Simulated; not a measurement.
# Ge (Fd-3m, 2 atoms in the cell): free strain along [-110] against strain, fitted and tested on a withheld row

System: Ge (Fd-3m, 2 atoms in the cell), 2 Ge in the cell. From the study “Ge (Fd-3m, 2 atoms in the cell): modes against uniaxial strain along [110]”.

Method: DFT r2SCAN, scalar-relativistic, plane waves, PAW; PAW set soft_1. Settings shared by all rows: cutoff 500 eV, 12×12×12 k-mesh, Gaussian occupations, smearing width 0.02 eV. The PAW files were made for PBE; the program adapts parts of them to the functional of the run, but their partial waves stay those of PBE, an approximation that was not tested in this session. Only the zone centre was solved, so an instability at another wavevector cannot show here. The k mesh is shifted off Γ, so the gap on the mesh misses a band edge that lies there. The shift also lowers the symmetry that the program can use, which splits degenerate modes slightly; labels are left out.

Stress is positive in compression; energies are extrapolated to zero smearing, and E0 is that at rest; the edges not held and the atoms are relaxed in each cell; all runs use 12×12×12 k points and Gaussian smearing of 0.02 eV.

The table, with one value held back:

| strain (%) | free strain along [-110] (%) |
| --- | --- |
| -4 | 0.1008 |
| -3 | 0.0715 |
| -2 | ? |
| -1 | 0.0232 |
| 0 | 0.0000 |
| 1 | -0.0105 |
| 2 | -0.0238 |
| 3 | -0.0320 |
| 4 | -0.0380 |

**Question.** Choose a law, fit it, and give the withheld free strain along [-110] (strain = -2 %).

**Law.** A free edge answers a strain in proportion at first, so a cubic holds the ratio and its change. In symbols, y = c0 + c1 x + c2 x² + c3 x³, both in %, with free strain along [-110] in %.

**Fit.** Least squares on 8 rows gives c0 = 0.0031427, c1 = -0.016988, c2 = 0.0017897 and c3 = -2.3526e-5.

| strain (%) | computed | fit | computed − fit |
| --- | --- | --- | --- |
| -4 | 0.1008 | 0.10124 | -0.00044 |
| -3 | 0.0715 | 0.07085 | 0.00065 |
| -1 | 0.0232 | 0.02194 | 0.00126 |
| 0 | 0.0000 | 0.00314 | -0.00314 |
| 1 | -0.0105 | -0.01208 | 0.00158 |
| 2 | -0.0238 | -0.02386 | 0.00006 |
| 3 | -0.0320 | -0.03235 | 0.00035 |
| 4 | -0.0380 | -0.03768 | -0.00032 |

At zero strain the ratio is −c1 = 0.017, the Poisson ratio for this pair of directions.

**Prediction.** At strain = -2 % the law predicts 0.04447 %. The computed value is 0.0457 %, 0.00123 above the prediction (2.8 % of it). The row lies between fitted rows, so this is an interpolation. The miss is about equal to the rms residual of the fit, 0.00136.

Measured cost of this study's runs, whether or not they are used above (r2SCAN, Ge, 2 atoms, k-mesh 12×12×12, cutoff 500 eV), all on 4 threads of Arm Neoverse V1, shared host:

| run | runs | wall time |
| --- | --- | --- |
| cell relaxation | 10 | 7.8 to 66 s each |
| DFPT phonons | 9 | 47 s to 2.8 min each |

[Hosts, paths, dates, database ids (printed as entryN), source tags and the programs' standing remarks are cut or masked in the printed files.]
